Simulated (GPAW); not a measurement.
# Bands by layer and vacuum level of monolayer ScHCl, part 2 of 4

Aim: the bands that angle-resolved photoemission would see on monolayer ScHCl, and the vacuum level.

GPAW 26.7.0; DFT, LDA, PAW datasets of GPAW, plane waves, scalar-relativistic.

So far: Set-up; The crystal that the slab is cut from.

### Step 3. Relaxing the atoms

System of this step: ScHCl. The cell holds 6 atoms: 2 Cl, 2 Sc and 2 H. Cell: a = 3.495 Å, b = 3.495 Å, c = 20.744 Å, α = 90.0°, β = 90.0°, γ = 120.0°. It derives from ScHCl. How the cell was made: sheets cut from a layered crystal; 1 sheet. Regions: L1, 1 atom (1 Cl); L2, 1 atom (1 Sc); L3, 1 atom (1 H); in, 2 atoms (1 H and 1 Sc); rest, 1 atom (1 Cl). Vacuum lies along c.

The cut or typed positions aren't at rest, and spectra shift with geometry, so the relaxation comes first.

Input file run.py:

```python
import json
import numpy as np
from ase import Atoms
from ase.parallel import paropen
from gpaw import GPAW, PW, FermiDirac, Mixer, MixerDif, setup_paths
from ase.constraints import FixAtoms
from ase.optimize import BFGS
from ase.filters import FrechetCellFilter

atoms = Atoms(['Cl', 'Sc', 'H', 'H', 'Sc', 'Cl'],
              cell=[[3.495253, 0.0, 0.0], [-1.747627, 3.026978, 0.0], [0.0, 0.0, 20.743799]],
              scaled_positions=[[0.333333, 0.666667, 0.638446], [0.666667, 0.333333, 0.560479], [0.0, 0.0, 0.53601], [0.666667, 0.333333, 0.46399], [0.0, 0.0, 0.439521], [0.333333, 0.666667, 0.361554]],
              pbc=(True, True, True))
params = dict(mode=PW(500),
              xc='LDA',
              kpts={'size': (12, 12, 1), 'gamma': True},
              occupations=FermiDirac(0.05),
              nbands=-8,
              maxiter=200,
              txt='gs.txt',
              mixer=Mixer(0.05, 8, 80))
atoms.calc = calc = GPAW(**params)
opt = BFGS(FrechetCellFilter(atoms, mask=[1, 1, 0, 0, 0, 1]), trajectory='relax.traj', logfile='relax.log')
done = opt.run(fmax=0.03, steps=45)
atoms.get_potential_energy()
ef = calc.get_fermi_level()
nk, ns = len(calc.get_ibz_k_points()), calc.get_number_of_spins()
out = dict(free=atoms.get_potential_energy(force_consistent=True), ef=ef, nel=calc.get_number_of_electrons(), cell=atoms.cell[:], frac=atoms.get_scaled_positions(wrap=False),
           eig=[[calc.get_eigenvalues(k, s) for k in range(nk)] for s in range(ns)], forces=atoms.get_forces(apply_constraint=False), done=bool(done))
out['v'] = calc.get_electrostatic_potential().mean(axis=(0, 1))
with paropen('out.json', 'w') as f:
    json.dump(out, f, default=lambda a: a.tolist())
```

Launch:

```
OMP_NUM_THREADS=1 mpirun -n 4 gpaw python run.py > run.log
```

Numbers of over 12 decimals in the logs are rounded to 6 here.

What it wrote:

```text
__  _  _
 | _ |_)|_||  |
 |__||  | ||/\| - 26.7.0

units:  Angstrom and eV
cores:  4
OpenMP: True

Versions:

Paths:

Git-hashes:

OMP_NUM_THREADS: 1

Environment variables:
  GPAW_CPUPY:          False
  GPAW_DEBUG:          False
  GPAW_MPI_BACKEND:    cgpaw
  GPAW_MPI_OPTIONS:    None
  GPAW_NO_C_EXTENSION: False
  GPAW_NO_GPU_MPI:     False
  GPAW_TRACE:          False
  GPAW_USE_GPUS:       False

Input parameters:
  mode=PW(ecut=500.0),
  kpts=MonkhorstPack(size=(12, 12, 1), gamma=True),
  maxiter=200,
  mixer=Pulay(name='pulay', nmaxold=8, beta=0.05, weight=80, sigma=0.015, g_ss=None),
  nbands=-8,
  occupations=Occupations(name='fermi-dirac', width=0.05, fixmagmom=False),
  xc=XC(name='LDA')

Diagonalizing LCAO Hamiltonian
Converting LCAO to pw mode

         Cl

            Sc

       H
            H
       Sc
         Cl

Atoms  # Å, Bohr magnetons
|   | symbol |         x |        y |         z |    initial magnetic moments |
|---|--------|-----------|----------|-----------|-----------------------------|
| 0 |     Cl | -0.000002 | 2.017986 | 13.243795 | ( 0.0000,  0.0000,  0.0000) |
| 1 |     Sc |  1.747628 | 1.008992 | 11.626464 | ( 0.0000,  0.0000,  0.0000) |
| 2 |      H |  0.000000 | 0.000000 | 11.118884 | ( 0.0000,  0.0000,  0.0000) |
| 3 |      H |  1.747628 | 1.008992 |  9.624915 | ( 0.0000,  0.0000,  0.0000) |
| 4 |     Sc |  0.000000 | 0.000000 |  9.117335 | ( 0.0000,  0.0000,  0.0000) |
| 5 |     Cl | -0.000002 | 2.017986 |  7.500004 | ( 0.0000,  0.0000,  0.0000) |

Unit cell  # Å
| periodic |         x |        y |         z |   lengths |     angles |
|----------|-----------|----------|-----------|-----------|------------|
|      yes |  3.495253 | 0.000000 |  0.000000 |  3.495253 |  90.000000 |
|      yes | -1.747627 | 3.026978 |  0.000000 |  3.495253 |  90.000000 |
|      yes |  0.000000 | 0.000000 | 20.743799 | 20.743799 | 120.000006 |

Number of symmetries: 1
Symmetry operations  # r_c * U_cc + t_c -> r_c
|   | kind |            matrix            |
|---|------|------------------------------|
| 0 |  E   |  1, 0, 0,  0, 1, 0,  0, 0, 1 |

BZ-sampling:
  Number of BZ points: 144
  Number of IBZ points: 74

  Monkhorst-Pack size: [12, 12, 1]
  Monkhorst-Pack shift: [0.041667, 0.041667, 0.0]

K-points  # in reciprocal-cell coordinates
|     |                                coordinates |     weight |
|-----|--------------------------------------------|------------|
|   0 | ( -0.00000000,  -0.00000000,   0.00000000) | 0.00694444 |
|   1 | ( -0.00000000,   0.08333333,   0.00000000) | 0.01388889 |
|   2 | ( -0.00000000,   0.16666667,   0.00000000) | 0.01388889 |
|   3 | ( -0.00000000,   0.25000000,   0.00000000) | 0.01388889 |
|   4 | ( -0.00000000,   0.33333333,   0.00000000) | 0.01388889 |
|   5 | ( -0.00000000,   0.41666667,   0.00000000) | 0.01388889 |
|   6 | ( -0.00000000,   0.50000000,   0.00000000) | 0.00694444 |
|   7 | (  0.08333333,  -0.41666667,   0.00000000) | 0.01388889 |
|   8 | (  0.08333333,  -0.33333333,   0.00000000) | 0.01388889 |
|   9 | (  0.08333333,  -0.25000000,   0.00000000) | 0.01388889 |
| ... |                                            |            |
|  73 | (  0.50000000,   0.50000000,   0.00000000) | 0.00694444 |

Plane wave coefficients: 5609
Cutoff: 500.0 eV

Spin-components: 1 (collinear spins)
Bands:           27
Projectors:      28
Spin-degeneracy: 2
Datatype:        complex128

  Storage: CPU
  Wave functions: 178_860_960 bytes (44_715_240 per core)
  Projectors: 192_109_920 bytes (48_027_480 per core)

Parallelization:
  kpt:    4
  domain: 1
  band:   1

Density:
  Valence electrons: 38.0
  Components: 1
  Grid points: [ 20  20 108]
  Charge: 0.0  # |e|

Potential:
  Grid points: [ 20  20 108]

species:
  Cl:
    name:    Chlorine
    Z:       17.0
    valence: 7
    core:    10
    charge:  0.0  # [|e|]
    file:    Cl.LDA.gz
    compensation charges:
      type: gauss
      rc: 0.25  # [Å]
      lmax: 2
    cutoffs:
      filter: 1.40  # [Å]
      core: 1.49  # [Å]
    projectors
    | kind |    occ | energy [eV] | rcut [Å] |
    |------|--------|-------------|----------|
    |   3s |  2.000 |     -20.688 |    0.794 |
    |   3p |  5.000 |      -8.701 |    0.794 |
    |    s |        |       6.523 |    0.794 |
    |    p |        |      18.511 |    0.794 |
    |    d |        |       0.000 |    0.794 |

    Using partial waves for Cl as LCAO basis

  Sc:
    name:    Scandium
    Z:       21.0
    valence: 11
    core:    10
    charge:  0.0  # [|e|]
    file:    Sc.LDA.gz
    compensation charges:
      type: gauss
      rc: 0.39  # [Å]
      lmax: 2
    cutoffs:
      filter: 2.14  # [Å]
      core: 1.08  # [Å]
    projectors
    | kind |    occ | energy [eV] | rcut [Å] |
    |------|--------|-------------|----------|
    |   3s |  2.000 |     -54.706 |    1.228 |
    |   4s |  2.000 |      -4.292 |    1.228 |
    |   3p |  6.000 |     -33.568 |    1.281 |
    |   4p |  0.000 |      -1.520 |    1.281 |
    |   3d |  1.000 |      -3.425 |    1.196 |
    |    d |        |      23.786 |    1.196 |

    Using partial waves for Sc as LCAO basis

  H:
    name:    Hydrogen
    Z:       1.0
    valence: 1
    core:    0
    charge:  0.0  # [|e|]
    file:    H.LDA.gz
    compensation charges:
      type: gauss
      rc: 0.15  # [Å]
      lmax: 2
    cutoffs:
      filter: 0.85  # [Å]
      core: 0.53  # [Å]
    projectors
    | kind |    occ | energy [eV] | rcut [Å] |
    |------|--------|-------------|----------|
    |   1s |  1.000 |      -6.353 |    0.476 |
    |    s |        |      20.858 |    0.476 |
    |    p |        |       0.000 |    0.476 |

    Using partial waves for H as LCAO basis

Reference energy: -66545.773608  # eV

eigensolver:
  PPCG
  Converge bands: occupied
  niter=2

density mixing:
  Pulay-Mixer
  Linear mixing parameters: 0.05
  Old densities: 8
  Fourier metric: weight=80, sigma=0.015

occupation numbers:
  Fermi-Dirac:
    width: 0.0500  # eV

poisson solver:
  ecut: 4000.0  # eV

xc functional:
  name: None

Initialization done in: 2.365 s

convergence criteria:
- Maximum [total energy] change in last 3 cyles: 0.0005 eV / valence electron
- Maximum integral of absolute [dens]ity change: 0.0001 electrons / valence electron
- Maximum integral of absolute [eigenst]ate change: 4e-08 eV^2 / valence electron
maximum number of iterations: 200

SCF iterations
|iter     |     time |      energy | eigst |  dens |
|---------|----------|-------------|-------|-------|
|iter:   1|       0s |  -32.075949 | +0.63 |       |
|iter:   2|       4s |  -31.811972 | -0.75 | -1.21 |
[...]
Cl

            Sc

       H
            H
       Sc
         Cl

Atoms  # Å, Bohr magnetons
|   | symbol |         x |        y |         z |    initial magnetic moments |
|---|--------|-----------|----------|-----------|-----------------------------|
| 0 |     Cl | -0.000001 | 1.961905 | 13.201939 | ( 0.0000,  0.0000,  0.0000) |
| 1 |     Sc |  1.699061 | 0.980951 | 11.622353 | ( 0.0000,  0.0000,  0.0000) |
| 2 |      H | -0.000001 | 0.000001 | 11.102406 | ( 0.0000,  0.0000,  0.0000) |
| 3 |      H |  1.699060 | 0.980952 |  9.641365 | ( 0.0000,  0.0000,  0.0000) |
| 4 |     Sc | -0.000000 | 0.000000 |  9.121407 | ( 0.0000,  0.0000,  0.0000) |
| 5 |     Cl | -0.000000 | 1.961905 |  7.541861 | ( 0.0000,  0.0000,  0.0000) |

Unit cell  # Å
| periodic |         x |        y |         z |   lengths |     angles |
|----------|-----------|----------|-----------|-----------|------------|
|      yes |  3.398120 | 0.000000 |  0.000000 |  3.398120 |  90.000000 |
|      yes | -1.699060 | 2.942857 |  0.000000 |  3.398119 |  90.000000 |
|      yes |  0.000000 | 0.000000 | 20.743799 | 20.743799 | 120.000010 |

Number of symmetries: 1
Symmetry operations  # r_c * U_cc + t_c -> r_c
|   | kind |            matrix            |
|---|------|------------------------------|
| 0 |  E   |  1, 0, 0,  0, 1, 0,  0, 0, 1 |

BZ-sampling:
  Number of BZ points: 144
  Number of IBZ points: 74

  Monkhorst-Pack size: [12, 12, 1]
  Monkhorst-Pack shift: [0.041667, 0.041667, 0.0]

K-points  # in reciprocal-cell coordinates
|     |                                coordinates |     weight |
|-----|--------------------------------------------|------------|
[...]
|   3 | ( -0.00000000,   0.25000000,   0.00000000) | 0.01388889 |
|   4 | ( -0.00000000,   0.33333333,   0.00000000) | 0.01388889 |
|   5 | ( -0.00000000,   0.41666667,   0.00000000) | 0.01388889 |
|   6 | ( -0.00000000,   0.50000000,   0.00000000) | 0.00694444 |
|   7 | (  0.08333333,  -0.41666667,   0.00000000) | 0.01388889 |
|   8 | (  0.08333333,  -0.33333333,   0.00000000) | 0.01388889 |
|   9 | (  0.08333333,  -0.25000000,   0.00000000) | 0.01388889 |
| ... |                                            |            |
|  73 | (  0.50000000,   0.50000000,   0.00000000) | 0.00694444 |

Plane wave coefficients: 5307
Cutoff: 500.0 eV

Spin-components: 1 (collinear spins)
Bands:           27
Projectors:      28
Spin-degeneracy: 2
Datatype:        complex128

  Storage: CPU
  Wave functions: 169_654_176 bytes (42_413_544 per core)
  Projectors: 182_221_152 bytes (45_555_288 per core)

Parallelization:
  kpt:    4
  domain: 1
  band:   1

Density:
  Valence electrons: 38.0
  Components: 1
  Grid points: [ 18  18 108]
  Charge: 0.0  # |e|

Potential:
  Grid points: [ 18  18 108]

species:
  Cl:
    name:    Chlorine
    Z:       17.0
    valence: 7
    core:    10
    charge:  0.0  # [|e|]
    file:    Cl.LDA.gz
    compensation charges:
      type: gauss
      rc: 0.25  # [Å]
      lmax: 2
    cutoffs:
      filter: 1.40  # [Å]
      core: 1.49  # [Å]
    projectors
    | kind |    occ | energy [eV] | rcut [Å] |
    |------|--------|-------------|----------|
    |   3s |  2.000 |     -20.688 |    0.794 |
    |   3p |  5.000 |      -8.701 |    0.794 |
    |    s |        |       6.523 |    0.794 |
    |    p |        |      18.511 |    0.794 |
    |    d |        |       0.000 |    0.794 |

    Using partial waves for Cl as LCAO basis

  Sc:
    name:    Scandium
    Z:       21.0
    valence: 11
    core:    10
    charge:  0.0  # [|e|]
    file:    Sc.LDA.gz
    compensation charges:
      type: gauss
      rc: 0.39  # [Å]
      lmax: 2
    cutoffs:
      filter: 2.14  # [Å]
      core: 1.08  # [Å]
    projectors
    | kind |    occ | energy [eV] | rcut [Å] |
    |------|--------|-------------|----------|
    |   3s |  2.000 |     -54.706 |    1.228 |
    |   4s |  2.000 |      -4.292 |    1.228 |
    |   3p |  6.000 |     -33.568 |    1.281 |
    |   4p |  0.000 |      -1.520 |    1.281 |
    |   3d |  1.000 |      -3.425 |    1.196 |
    |    d |        |      23.786 |    1.196 |

    Using partial waves for Sc as LCAO basis

  H:
    name:    Hydrogen
    Z:       1.0
    valence: 1
    core:    0
    charge:  0.0  # [|e|]
    file:    H.LDA.gz
    compensation charges:
      type: gauss
      rc: 0.15  # [Å]
      lmax: 2
    cutoffs:
      filter: 0.85  # [Å]
      core: 0.53  # [Å]
    projectors
    | kind |    occ | energy [eV] | rcut [Å] |
    |------|--------|-------------|----------|
    |   1s |  1.000 |      -6.353 |    0.476 |
    |    s |        |      20.858 |    0.476 |
    |    p |        |       0.000 |    0.476 |

    Using partial waves for H as LCAO basis

Reference energy: -66545.773608  # eV

eigensolver:
  PPCG
  Converge bands: occupied
  niter=2

density mixing:
  Pulay-Mixer
  Linear mixing parameters: 0.05
  Old densities: 8
  Fourier metric: weight=80, sigma=0.015

occupation numbers:
  Fermi-Dirac:
    width: 0.0500  # eV

poisson solver:
  ecut: 4000.0  # eV

xc functional:
  name: None

Initialization done in: 0.573 s

convergence criteria:
- Maximum [total energy] change in last 3 cyles: 0.0005 eV / valence electron
- Maximum integral of absolute [dens]ity change: 0.0001 electrons / valence electron
- Maximum integral of absolute [eigenst]ate change: 4e-08 eV^2 / valence electron
maximum number of iterations: 200

SCF iterations
|iter     |     time |      energy | eigst |  dens |
|---------|----------|-------------|-------|-------|
|iter:   1|     674s |  -30.881624 | -0.98 |       |
|iter:   2|     679s |  -30.821687 | -1.90 | -1.73 |
|iter:   3|     684s |  -30.711166 | -1.17 | -1.81 |
|iter:   4|     689s |  -30.711297 | -2.21 | -2.29 |
|iter:   5|     694s |  -30.701757c| -2.05 | -2.30 |
|iter:   6|     699s |  -30.701851c| -3.24 | -2.86 |
|iter:   7|     704s |  -30.701910c| -4.21 | -2.90 |
|iter:   8|     709s |  -30.701764c| -4.07 | -3.06 |
|iter:   9|     714s |  -30.701795c| -4.44 | -3.50 |
|iter:  10|     719s |  -30.701759c| -4.57 | -3.51 |
|iter:  11|     724s |  -30.701760c| -5.76 | -4.06c|
|iter:  12|     728s |  -30.701760c| -6.75 | -4.38c|
|iter:  13|     733s |  -30.701761c| -6.89 | -4.44c|
|iter:  14|     738s |  -30.701760c| -6.83 | -4.74c|
|iter:  15|     740s |  -30.701760c| -7.67c| -5.01c|

Converged in 15 steps
SCF loop duration: 70.756 s (4.717 s/step)
Energy contributions relative to reference atoms: (reference = -66545.773608)

Energy contributions:
  Kinetic:          22.603198
  Coulomb:         -22.882606
  Zero:              0.343749
  External:          0.000000
  Xc:              -30.761599
  Entropy:          -0.009004
  Spinorbit:         0.000000
  ----------------------------
  Free energy:     -30.706262
  Extrapolated:    -30.701760

dipole moment: (-2.492210, -9.112557, 0.000017)  # |e|*Ang

Fermi level: 0.419
Eigenvalues  # (at kpt = [-0.000, -0.000, 0.000])
| band index |      eig [eV] | occ [0-2] |
|------------|---------------|-----------|
[...]
|        ... |               |           |
[...]
|         22 |         1.417 |     0.000 |
|         23 |         1.913 |     0.000 |
|         24 |         1.913 |     0.000 |
|         25 |         2.971 |     0.000 |
|         26 |         2.971 |     0.000 |

No gap
No difference between direct/indirect transitions

Stress tensor  # eV/Ang^3
|         x |         y |         z |
|-----------|-----------|-----------|
| -0.000052 |  0.000000 | -0.000000 |
|  0.000000 | -0.000051 |  0.000000 |
| -0.000000 |  0.000000 |  0.001357 |

Stress computation time: 2.995  # s

Forces  # eV/Ang
|        x |        y |        z |
|----------|----------|----------|
|  0.00001 | -0.00001 | -0.00919 |  # Cl   0
| -0.00002 |  0.00002 | -0.00589 |  # Sc   1
|  0.00001 | -0.00001 | -0.02577 |  # H    2
|  0.00000 |  0.00000 |  0.02572 |  # H    3
|  0.00000 | -0.00000 |  0.00626 |  # Sc   4
| -0.00000 |  0.00000 |  0.00890 |  # Cl   5

Force computation time: 0.414  # s
```

Wall time 13 min (4 MPI ranks of Arm Neoverse V1, shared host).

The steps of the relaxation:

```
step  energy less that of the first step (eV)  largest force (eV/Å)  volume (Å³)
   1                                   0.0000                0.5531       219.47
   2                                  -0.0175                0.4606       218.91
   3                                  -0.0685                0.4566       215.14
   4                                  -0.0757                0.4159       214.56
   5                                  -0.1026                0.1199       209.65
   6                                  -0.1038                0.0916       210.04
   7                                  -0.1045                0.0883       210.07
   8                                  -0.1064                0.0527       209.59
   9                                  -0.1071                0.0577       208.75
  10                                  -0.1068                0.0258       207.44
```

```
cell as run  before  after  change
      a (Å)   3.495  3.398  -2.8 %
      b (Å)   3.495  3.398  -2.8 %
```

The atoms that moved most (Å, along periodic axes as changes of fractional coordinates times the final cell, across vacuum about the mean position):

```
atom     dx     dy      dz  length
 Cl6  0.000  0.000   0.042   0.042
 Cl1  0.000  0.000  -0.042   0.042
  H3  0.000  0.000  -0.016   0.016
  H4  0.000  0.000   0.016   0.016
```

The relaxed structure:

```xyz
6
Lattice="3.3981 0.0000 0.0000 -1.6991 2.9429 0.0000 0.0000 0.0000 20.7438" Properties=species:S:1:pos:R:3
Cl    0.0000    1.9619   13.2019
Sc    1.6991    0.9810   11.6224
H     0.0000    0.0000   11.1024
H     1.6991    0.9810    9.6414
Sc    0.0000    0.0000    9.1214
Cl    0.0000    1.9619    7.5419
```

This step gave:

* free energy: -30.71 eV
* Fermi energy: 0.4189 eV
* work function, upper face: 4.024 eV
* work function, lower face: 4.024 eV

The relaxation ends with a reported largest force of 0.026 eV/Å.

[end of part 2 of 4]

[Logs are printed without paths, hosts, clocks, repeated set-up lines and the standing remarks that a program may print on its own settings, such as how far it seeks lower states.]

[Hosts, paths, dates, database ids (printed as entryN), source tags and the programs' standing remarks are cut or masked in the printed files.]

[Maps of the electrostatic potential energy from the unnamed code leave out the sawtooth potential of an applied field or a dipole correction, so their vacuum need not be flat; work functions include it.]
